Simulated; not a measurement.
# Re (P6_3/mmc, 2 atoms in the cell): free strain along c against strain, fitted and tested on a withheld row

System: Re (P6_3/mmc, 2 atoms in the cell), 2 Re in the cell. From the study “Re (P6_3/mmc, 2 atoms in the cell) under biaxial strain in the (0001) plane, that of a and b”.

Method: DFT PBEsol, scalar-relativistic, plane waves, PAW; PAW set soft_1. Settings shared by all rows: cutoff 420 eV. Spin-orbit coupling is left out, which can matter for the heavy elements here. The PAW files were made for PBE; the program adapts parts of them to the functional of the run, but their partial waves stay those of PBE, an approximation that was not tested in this session. Only the zone centre was solved, so an instability at another wavevector cannot show here.

Stress is positive in compression; energies are extrapolated to zero smearing, and E0 is that at rest; the edges not held and the atoms are relaxed in each cell; all runs use 18×18×12 k points and Methfessel-Paxton smearing of 0.2 eV.

Computed values, one withheld:

| strain (%) | free strain along c (%) |
| --- | --- |
| -4 | 2.559 |
| -3 | 1.882 |
| -2 | 1.251 |
| -1 | 0.652 |
| 0 | 0.000 |
| 1 | -0.671 |
| 2 | ? |
| 3 | -2.063 |
| 4 | -2.774 |

**Question.** Fit the rows given and predict the free strain along c at strain = 2 %.

**Law.** A free edge answers a strain in proportion at first, so a cubic holds the ratio and its change. In symbols, y = c0 + c1 x + c2 x² + c3 x³, both in %, with free strain along c in %.

**Fit.** Least squares on 8 rows gives c0 = -0.011221, c1 = -0.64704, c2 = -0.0067494 and c3 = -0.0012051.

| strain (%) | computed | fit | computed − fit |
| --- | --- | --- | --- |
| -4 | 2.559 | 2.5461 | 0.0129 |
| -3 | 1.882 | 1.9017 | -0.0197 |
| -2 | 1.251 | 1.2655 | -0.0145 |
| -1 | 0.652 | 0.6303 | 0.0217 |
| 0 | 0.000 | -0.0112 | 0.0112 |
| 1 | -0.671 | -0.6662 | -0.0048 |
| 3 | -2.063 | -2.0456 | -0.0174 |
| 4 | -2.774 | -2.7845 | 0.0105 |

At zero strain the ratio is −c1 = 0.647, the biaxial relaxation ratio of this plane.

**Prediction.** At strain = 2 % the law predicts -1.3419 %. The computed value is -1.368 %, 0.0261 below the prediction (1.9 % of it). The row lies between fitted rows, so this is an interpolation. The miss is 1.7 times the rms residual of the fit, 0.0150.

Wall times in the study that this comes from, which may hold more runs than are used here (PBEsol, Re, 2 atoms, cutoff 420 eV), all on 4 threads of Intel Xeon at 2.50GHz (Skylake/Cascade Lake), shared host:

| run | k-mesh | runs | wall time |
| --- | --- | --- | --- |
| cell relaxation | 18×18×10 | 1 | 19 s |
| cell relaxation | 18×18×12 | 9 | 16 to 28 s each |
| DFPT phonons | 18×18×12 | 9 | 47 to 71 s each |

[Hosts, paths, dates, database ids (printed as entryN), source tags and the programs' standing remarks are cut or masked in the printed files.]
